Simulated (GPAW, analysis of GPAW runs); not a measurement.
# Local vibrational mode of the N3VH centre in diamond (PBE) (GPAW), part 3 of 5

How near does this set-up come to the measured local vibrational mode? Subject: N3VH centre in diamond. Set-up: PBE, plane waves 500 eV, 32-site cell, PBE lattice, k: the zone centre alone, smearing 1.0 eV. The model is a cell of 32 host atoms with 1 site emptied, N put on another atom's site, N put on another atom's site, N put on another atom's site and H put in between. The frequencies come from force constants among the defect atom and its neighbours, with the masses of the isotopes named.

GPAW 26.7.0; PBE, plane waves 500 eV, 32-site cell, PBE lattice, k: the zone centre alone, smearing 1.0 eV.

So far: The starting structure; Relaxation, charge 0; Atom N22 moved by −0.015 A along y; Atom N22 moved by 0.015 A along y.

### Step 5. Atom N22 moved by 0.015 A along x

This step: GPAW plane-wave PAW DFT, PBE; single point of a defect supercell.

File run.py:

```python
import numpy as np
from ase.io import read, write
from ase.parallel import parprint, world
from gpaw import GPAW, PW

atoms = read('POSCAR')
calc = GPAW(mode=PW(500),
            xc='PBE',
            kpts={'size': (1, 1, 1), 'gamma': True},
            occupations={'name': 'fermi-dirac', 'width': 1.0},
            nbands=72,
            convergence={'density': 1e-06, 'forces': 0.0001},
            maxiter=150,
            symmetry='off',
            txt='gpaw.txt')
atoms.calc = calc
energy = atoms.get_potential_energy()
forces = atoms.get_forces()
parprint(f'Energy: {energy:.6f} eV, largest force {np.linalg.norm(forces, axis=1).max():.4f} eV/A')
calc.write('gs.gpw')
write('final.xyz', atoms)
for s in range(calc.get_number_of_spins()):
    parprint('Levels (eV), spin', s, calc.get_eigenvalues(kpt=0, spin=s)[-16:].round(3))
```

File POSCAR:

```
C  N  C  N  C  H 
 1.0000000000000000
    -3.5719578546040025    3.5719578546040025    3.5719578546040021
     3.5719578546040021   -3.5719578546040038    3.5719578546040016
     3.5719578546040029    3.5719578546040029   -3.5719578546040016
 C   N   C   N   C   H  
  21   1   2   2   5   1
Direct
  0.0003637150976810  0.0004341652570174  0.4996586403446979
  0.0006822868855686  0.2563660007409355  0.2556246230125878
[... 2 atom lines left out ...]
  0.2562946001224563  0.0007588639369040  0.2556282624732222
[... 1 atom line left out ...]
  0.2452261254625329  0.4995097990028790  0.7438069689359607
  0.2451292220235538  0.7443691396226647  0.4987853993583914
[... 1 atom line left out ...]
  0.4994417858823750  0.2453306801675996  0.7438093443839209
[... 2 atom lines left out ...]
  0.7442931112900094  0.2452001425131873  0.4987708121202096
  0.7443759664109397  0.4994934340281568  0.2445969747022282
[... 7 atom lines left out ...]
  0.2258564778305423  0.5020463966809063  0.5014562133456570
[... 2 atom lines left out ...]
  0.4998825525610667  0.2259576184415755  0.4993515412565644
  0.4997926382862986  0.4998577776326936  0.2252753637512358
[... 4 atom lines left out ...]
  0.7654976615907289  0.7656560117233517  0.7650237128295982
  0.5912238402471642  0.5916833613464639  0.5907423787994085
```

Command:

```
OMP_NUM_THREADS=1 gpaw python run.py > stdout
```

The program printed:

```text
__  _  _
 | _ |_)|_||  |
 |__||  | ||/\| - 26.7.0

Input parameters:
  mode=PW(ecut=500.0),
  convergence={'density': 1e-06, 'forces': 0.0001},
  kpts=MonkhorstPack(size=(1, 1, 1), gamma=True),
  maxiter=150,
  nbands=72,
  occupations=Occupations(name='fermi-dirac', width=1.0),
  symmetry=Symmetry(point_group=False, time_reversal=False),
  xc=XC(name='PBE')

Diagonalizing LCAO Hamiltonian
Converting LCAO to pw mode

             C
           C  C
            C CC C   C
             C NC  H
         C      N C
           C C   C CNC
              C C    CCC
               C C      C C
                  C

Atoms  # Å, Bohr magnetons
|    | symbol |         x |         y |         z |    initial magnetic moments |
|----|--------|-----------|-----------|-----------|-----------------------------|
|  0 |      C |  1.785011 |  1.784508 | -1.781910 | ( 0.0000,  0.0000,  0.0000) |
|  1 |      C |  1.826372 | -0.000211 |  0.005085 | ( 0.0000,  0.0000,  0.0000) |
|  2 |      C |  1.785179 | -1.788683 |  1.790471 | ( 0.0000,  0.0000,  0.0000) |
[...]
| 21 |      N |  2.777719 |  0.804642 |  0.808858 | ( 0.0000,  0.0000,  0.0000) |
[...]
| 24 |      N |  0.805214 |  2.762111 |  0.809008 | ( 0.0000,  0.0000,  0.0000) |
| 25 |      N |  0.804907 |  0.804441 |  2.766035 | ( 0.0000,  0.0000,  0.0000) |
[...]
| 29 |      C | -0.913847 |  0.877527 |  4.486496 | ( 0.0000,  0.0000,  0.0000) |
| 30 |      C |  2.733198 |  2.732067 |  2.736584 | ( 0.0000,  0.0000,  0.0000) |
| 31 |      H |  2.111748 |  2.108465 |  2.115188 | ( 0.0000,  0.0000,  0.0000) |

Unit cell  # Å
| periodic |         x |         y |         z |  lengths |     angles |
|----------|-----------|-----------|-----------|----------|------------|
|      yes | -3.571958 |  3.571958 |  3.571958 | 6.186812 | 109.471221 |
|      yes |  3.571958 | -3.571958 |  3.571958 | 6.186812 | 109.471221 |
|      yes |  3.571958 |  3.571958 | -3.571958 | 6.186812 | 109.471221 |

Number of symmetries: 1
Symmetry operations  # r_c * U_cc + t_c -> r_c
|   | kind |            matrix            |
|---|------|------------------------------|
| 0 |  E   |  1, 0, 0,  0, 1, 0,  0, 0, 1 |

BZ-sampling:
  Number of BZ points: 1
  Number of IBZ points: 1

  Monkhorst-Pack size: [1, 1, 1]
  Monkhorst-Pack shift: [0, 0, 0]

K-points  # in reciprocal-cell coordinates
|   |                                coordinates |     weight |
|---|--------------------------------------------|------------|
| 0 | (  0.00000000,   0.00000000,   0.00000000) | 1.00000000 |

Plane wave coefficients: 2293
Cutoff: 500.0 eV

Spin-components: 1 (collinear spins)
Bands:           72
Projectors:      158
Spin-degeneracy: 2
Datatype:        float64

Density:
  Valence electrons: 128.0
  Components: 1
  Grid points: [32 32 32]
  Charge: 0.0  # |e|

Potential:
  Grid points: [32 32 32]

species:
  C:
    name:    Carbon
    Z:       6.0
    valence: 4
    core:    2
    charge:  0.0  # [|e|]
    compensation charges:
      type: gauss
      rc: 0.20  # [Å]
      lmax: 2
    cutoffs:
      filter: 1.14  # [Å]
      core: 1.14  # [Å]
    projectors
    | kind |    occ | energy [eV] | rcut [Å] |
    |------|--------|-------------|----------|
    |   2s |  2.000 |     -13.751 |    0.635 |
    |   2p |  2.000 |      -5.284 |    0.635 |
    |    s |        |      13.461 |    0.635 |
    |    p |        |      21.927 |    0.635 |
    |    d |        |       0.000 |    0.635 |

    Using partial waves for C as LCAO basis

  N:
    name:    Nitrogen
    Z:       7.0
    valence: 5
    core:    2
    charge:  0.0  # [|e|]
    compensation charges:
      type: gauss
      rc: 0.18  # [Å]
      lmax: 2
    cutoffs:
      filter: 1.11  # [Å]
      core: 0.96  # [Å]
    projectors
    | kind |    occ | energy [eV] | rcut [Å] |
    |------|--------|-------------|----------|
    |   2s |  2.000 |     -18.583 |    0.603 |
    |   2p |  3.000 |      -7.089 |    0.529 |
    |    s |        |       8.629 |    0.603 |
    |    p |        |      20.123 |    0.529 |
    |    d |        |       0.000 |    0.577 |

    Using partial waves for N as LCAO basis

  H:
    name:    Hydrogen
    Z:       1.0
    valence: 1
    core:    0
    charge:  0.0  # [|e|]
    compensation charges:
      type: gauss
      rc: 0.15  # [Å]
      lmax: 2
    cutoffs:
      filter: 0.85  # [Å]
      core: 0.53  # [Å]
    projectors
    | kind |    occ | energy [eV] | rcut [Å] |
    |------|--------|-------------|----------|
    |   1s |  1.000 |      -6.494 |    0.476 |
    |    s |        |      20.717 |    0.476 |
    |    p |        |       0.000 |    0.476 |

    Using partial waves for H as LCAO basis

Reference energy: -33231.241908  # eV

eigensolver:
  PPCG
  Converge bands: occupied
  niter=2

density mixing:
  MSR1-Mixer
  Pratt-step length: 0.05
  Maximum mixing coefficient: 0.75
  Old densities: 10
  SVD Regularization: 0.005
  Good broyden scale: 1.0
  Trust region scale: 1.0
  Backstep threshold: 4.0
  History deletion threshold: 6.0
  Fourier metric: weight=20.0, sigma=0.015

occupation numbers:
  Fermi-Dirac:
    width: 1.0000  # eV

poisson solver:
  ecut: 4000.0  # eV

xc functional:
  name: PBE with 2 nearest neighbor stencil

Initialization done in: 5.741 s

convergence criteria:
- Maximum integral of absolute [dens]ity change: 1e-06 electrons / valence electron
- Maximum change in the atomic [forces] across last 2 cycles: 0.0001 eV/Ang OR
Maximum error relative to the maximum force is below inf
- Maximum [total energy] change in last 3 cyles: 0.0005 eV / valence electron
- Maximum integral of absolute [eigenst]ate change: 4e-08 eV^2 / valence electron
maximum number of iterations: 150

SCF iterations
|iter     | |      energy | eigst |  dens |force |
|---------|-|-------------|-------|-------|------|
|iter:   1| | -280.213620 | +0.21 |       |      |
|iter:   2| | -279.105646 | -1.70 | -0.81 |      |
|iter:   3| | -272.197011 | -1.12 | -0.84 |      |
|iter:   4| | -271.783081 | -1.41 | -1.43 |      |
|iter:   5| | -271.733847 | -1.99 | -1.96 |      |
|iter:   6| | -271.718680 | -3.23 | -2.33 |      |
|iter:   7| | -271.721597c| -3.57 | -2.83 |      |
|iter:   8| | -271.720804c| -3.68 | -3.31 |      |
|iter:   9| | -271.720297c| -3.77 | -3.89 |      |
[...]
[... 130 further cycles ...]
[...]
|iter: 149| | -271.714480c| -5.72 | -4.57 |      |
|iter: 150| | -271.714474c| -5.93 | -5.22 |      |
```

The job ended after 2.6 min (1 MPI rank of Arm Neoverse V1, shared host; peak memory 0.27 GiB).

No converged result was reached; the numbers in the log don't describe the system.

### Step 6. Atom N22 moved by −0.015 A along x

This step: GPAW plane-wave PAW DFT, PBE; single point of a defect supercell.

run.py is that of step 5.

POSCAR, as its differences from that of step 5:

```diff
@@ -21,3 +21,3 @@
 [... 7 atom lines left out ...]
-  0.2258564778305423  0.5020463966809063  0.5014562133456570
+  0.2258564778305424  0.4978470190256897  0.4972568356904403
 [... 2 atom lines left out ...]
```

The program printed:

```text
__  _  _
 | _ |_)|_||  |
 |__||  | ||/\| - 26.7.0

Input parameters:
  mode=PW(ecut=500.0),
  convergence={'density': 1e-06, 'forces': 0.0001},
  kpts=MonkhorstPack(size=(1, 1, 1), gamma=True),
  maxiter=150,
  nbands=72,
  occupations=Occupations(name='fermi-dirac', width=1.0),
  symmetry=Symmetry(point_group=False, time_reversal=False),
  xc=XC(name='PBE')

Diagonalizing LCAO Hamiltonian
Converting LCAO to pw mode

             C
           C  C
            C CC C   C
             C NC  H
         C      N C
           C C   C CNC
              C C    CCC
               C C      C C
                  C

Atoms  # Å, Bohr magnetons
|    | symbol |         x |         y |         z |    initial magnetic moments |
|----|--------|-----------|-----------|-----------|-----------------------------|
|  0 |      C |  1.785011 |  1.784508 | -1.781910 | ( 0.0000,  0.0000,  0.0000) |
|  1 |      C |  1.826372 | -0.000211 |  0.005085 | ( 0.0000,  0.0000,  0.0000) |
|  2 |      C |  1.785179 | -1.788683 |  1.790471 | ( 0.0000,  0.0000,  0.0000) |
[...]
| 21 |      N |  2.747719 |  0.804642 |  0.808858 | ( 0.0000,  0.0000,  0.0000) |
[...]
| 24 |      N |  0.805214 |  2.762111 |  0.809008 | ( 0.0000,  0.0000,  0.0000) |
| 25 |      N |  0.804907 |  0.804441 |  2.766035 | ( 0.0000,  0.0000,  0.0000) |
[...]
| 29 |      C | -0.913847 |  0.877527 |  4.486496 | ( 0.0000,  0.0000,  0.0000) |
| 30 |      C |  2.733198 |  2.732067 |  2.736584 | ( 0.0000,  0.0000,  0.0000) |
| 31 |      H |  2.111748 |  2.108465 |  2.115188 | ( 0.0000,  0.0000,  0.0000) |

Unit cell  # Å
| periodic |         x |         y |         z |  lengths |     angles |
|----------|-----------|-----------|-----------|----------|------------|
|      yes | -3.571958 |  3.571958 |  3.571958 | 6.186812 | 109.471221 |
|      yes |  3.571958 | -3.571958 |  3.571958 | 6.186812 | 109.471221 |
|      yes |  3.571958 |  3.571958 | -3.571958 | 6.186812 | 109.471221 |

Number of symmetries: 1
Symmetry operations  # r_c * U_cc + t_c -> r_c
|   | kind |            matrix            |
|---|------|------------------------------|
| 0 |  E   |  1, 0, 0,  0, 1, 0,  0, 0, 1 |

BZ-sampling:
  Number of BZ points: 1
  Number of IBZ points: 1

  Monkhorst-Pack size: [1, 1, 1]
  Monkhorst-Pack shift: [0, 0, 0]

K-points  # in reciprocal-cell coordinates
|   |                                coordinates |     weight |
|---|--------------------------------------------|------------|
| 0 | (  0.00000000,   0.00000000,   0.00000000) | 1.00000000 |

Plane wave coefficients: 2293
Cutoff: 500.0 eV

Spin-components: 1 (collinear spins)
Bands:           72
Projectors:      158
Spin-degeneracy: 2
Datatype:        float64

Density:
  Valence electrons: 128.0
  Components: 1
  Grid points: [32 32 32]
  Charge: 0.0  # |e|

Potential:
  Grid points: [32 32 32]

species:
  C:
    name:    Carbon
    Z:       6.0
    valence: 4
    core:    2
    charge:  0.0  # [|e|]
    compensation charges:
      type: gauss
      rc: 0.20  # [Å]
      lmax: 2
    cutoffs:
      filter: 1.14  # [Å]
      core: 1.14  # [Å]
    projectors
    | kind |    occ | energy [eV] | rcut [Å] |
    |------|--------|-------------|----------|
    |   2s |  2.000 |     -13.751 |    0.635 |
    |   2p |  2.000 |      -5.284 |    0.635 |
    |    s |        |      13.461 |    0.635 |
    |    p |        |      21.927 |    0.635 |
    |    d |        |       0.000 |    0.635 |

    Using partial waves for C as LCAO basis

  N:
    name:    Nitrogen
    Z:       7.0
    valence: 5
    core:    2
    charge:  0.0  # [|e|]
    compensation charges:
      type: gauss
      rc: 0.18  # [Å]
      lmax: 2
    cutoffs:
      filter: 1.11  # [Å]
      core: 0.96  # [Å]
    projectors
    | kind |    occ | energy [eV] | rcut [Å] |
    |------|--------|-------------|----------|
    |   2s |  2.000 |     -18.583 |    0.603 |
    |   2p |  3.000 |      -7.089 |    0.529 |
    |    s |        |       8.629 |    0.603 |
    |    p |        |      20.123 |    0.529 |
    |    d |        |       0.000 |    0.577 |

    Using partial waves for N as LCAO basis

  H:
    name:    Hydrogen
    Z:       1.0
    valence: 1
    core:    0
    charge:  0.0  # [|e|]
    compensation charges:
      type: gauss
      rc: 0.15  # [Å]
      lmax: 2
    cutoffs:
      filter: 0.85  # [Å]
      core: 0.53  # [Å]
    projectors
    | kind |    occ | energy [eV] | rcut [Å] |
    |------|--------|-------------|----------|
    |   1s |  1.000 |      -6.494 |    0.476 |
    |    s |        |      20.717 |    0.476 |
    |    p |        |       0.000 |    0.476 |

    Using partial waves for H as LCAO basis

Reference energy: -33231.241908  # eV

eigensolver:
  PPCG
  Converge bands: occupied
  niter=2

density mixing:
  MSR1-Mixer
  Pratt-step length: 0.05
  Maximum mixing coefficient: 0.75
  Old densities: 10
  SVD Regularization: 0.005
  Good broyden scale: 1.0
  Trust region scale: 1.0
  Backstep threshold: 4.0
  History deletion threshold: 6.0
  Fourier metric: weight=20.0, sigma=0.015

occupation numbers:
  Fermi-Dirac:
    width: 1.0000  # eV

poisson solver:
  ecut: 4000.0  # eV

xc functional:
  name: PBE with 2 nearest neighbor stencil

Initialization done in: 5.695 s

convergence criteria:
- Maximum integral of absolute [dens]ity change: 1e-06 electrons / valence electron
- Maximum change in the atomic [forces] across last 2 cycles: 0.0001 eV/Ang OR
Maximum error relative to the maximum force is below inf
- Maximum [total energy] change in last 3 cyles: 0.0005 eV / valence electron
- Maximum integral of absolute [eigenst]ate change: 4e-08 eV^2 / valence electron
maximum number of iterations: 150

SCF iterations
|iter     | |      energy | eigst |  dens |force |
|---------|-|-------------|-------|-------|------|
|iter:   1| | -280.214550 | +0.21 |       |      |
|iter:   2| | -279.105752 | -1.70 | -0.81 |      |
|iter:   3| | -272.198237 | -1.12 | -0.84 |      |
|iter:   4| | -271.786388 | -1.41 | -1.44 |      |
|iter:   5| | -271.736926 | -1.99 | -1.96 |      |
|iter:   6| | -271.721593 | -3.23 | -2.33 |      |
|iter:   7| | -271.724484c| -3.56 | -2.83 |      |
|iter:   8| | -271.723619c| -3.67 | -3.31 |      |
|iter:   9| | -271.723036c| -3.74 | -3.89 |      |
[...]
[... 130 further cycles ...]
[...]
|iter: 149| | -271.717636c| -6.06 | -5.46 |      |
|iter: 150| | -271.717626c| -6.03 | -5.34 |      |
```

It took 2.6 min on 1 MPI rank; peak memory 0.27 GiB.

The run stopped without converging, so none of its numbers is a property of the system.

(Continued in part 4 of 5.)

[Logs are printed without paths, hosts, clocks, repeated set-up lines and the standing remarks that a program may print on its own settings, such as how far it seeks lower states.]

[Hosts, paths, dates, database ids (printed as entryN), source tags and the programs' standing remarks are cut or masked in the printed files.]

[For some hosts the program warned that the k-mesh of the response run may be too coarse for force constants and the static dielectric constant; such warnings are not shown here.]
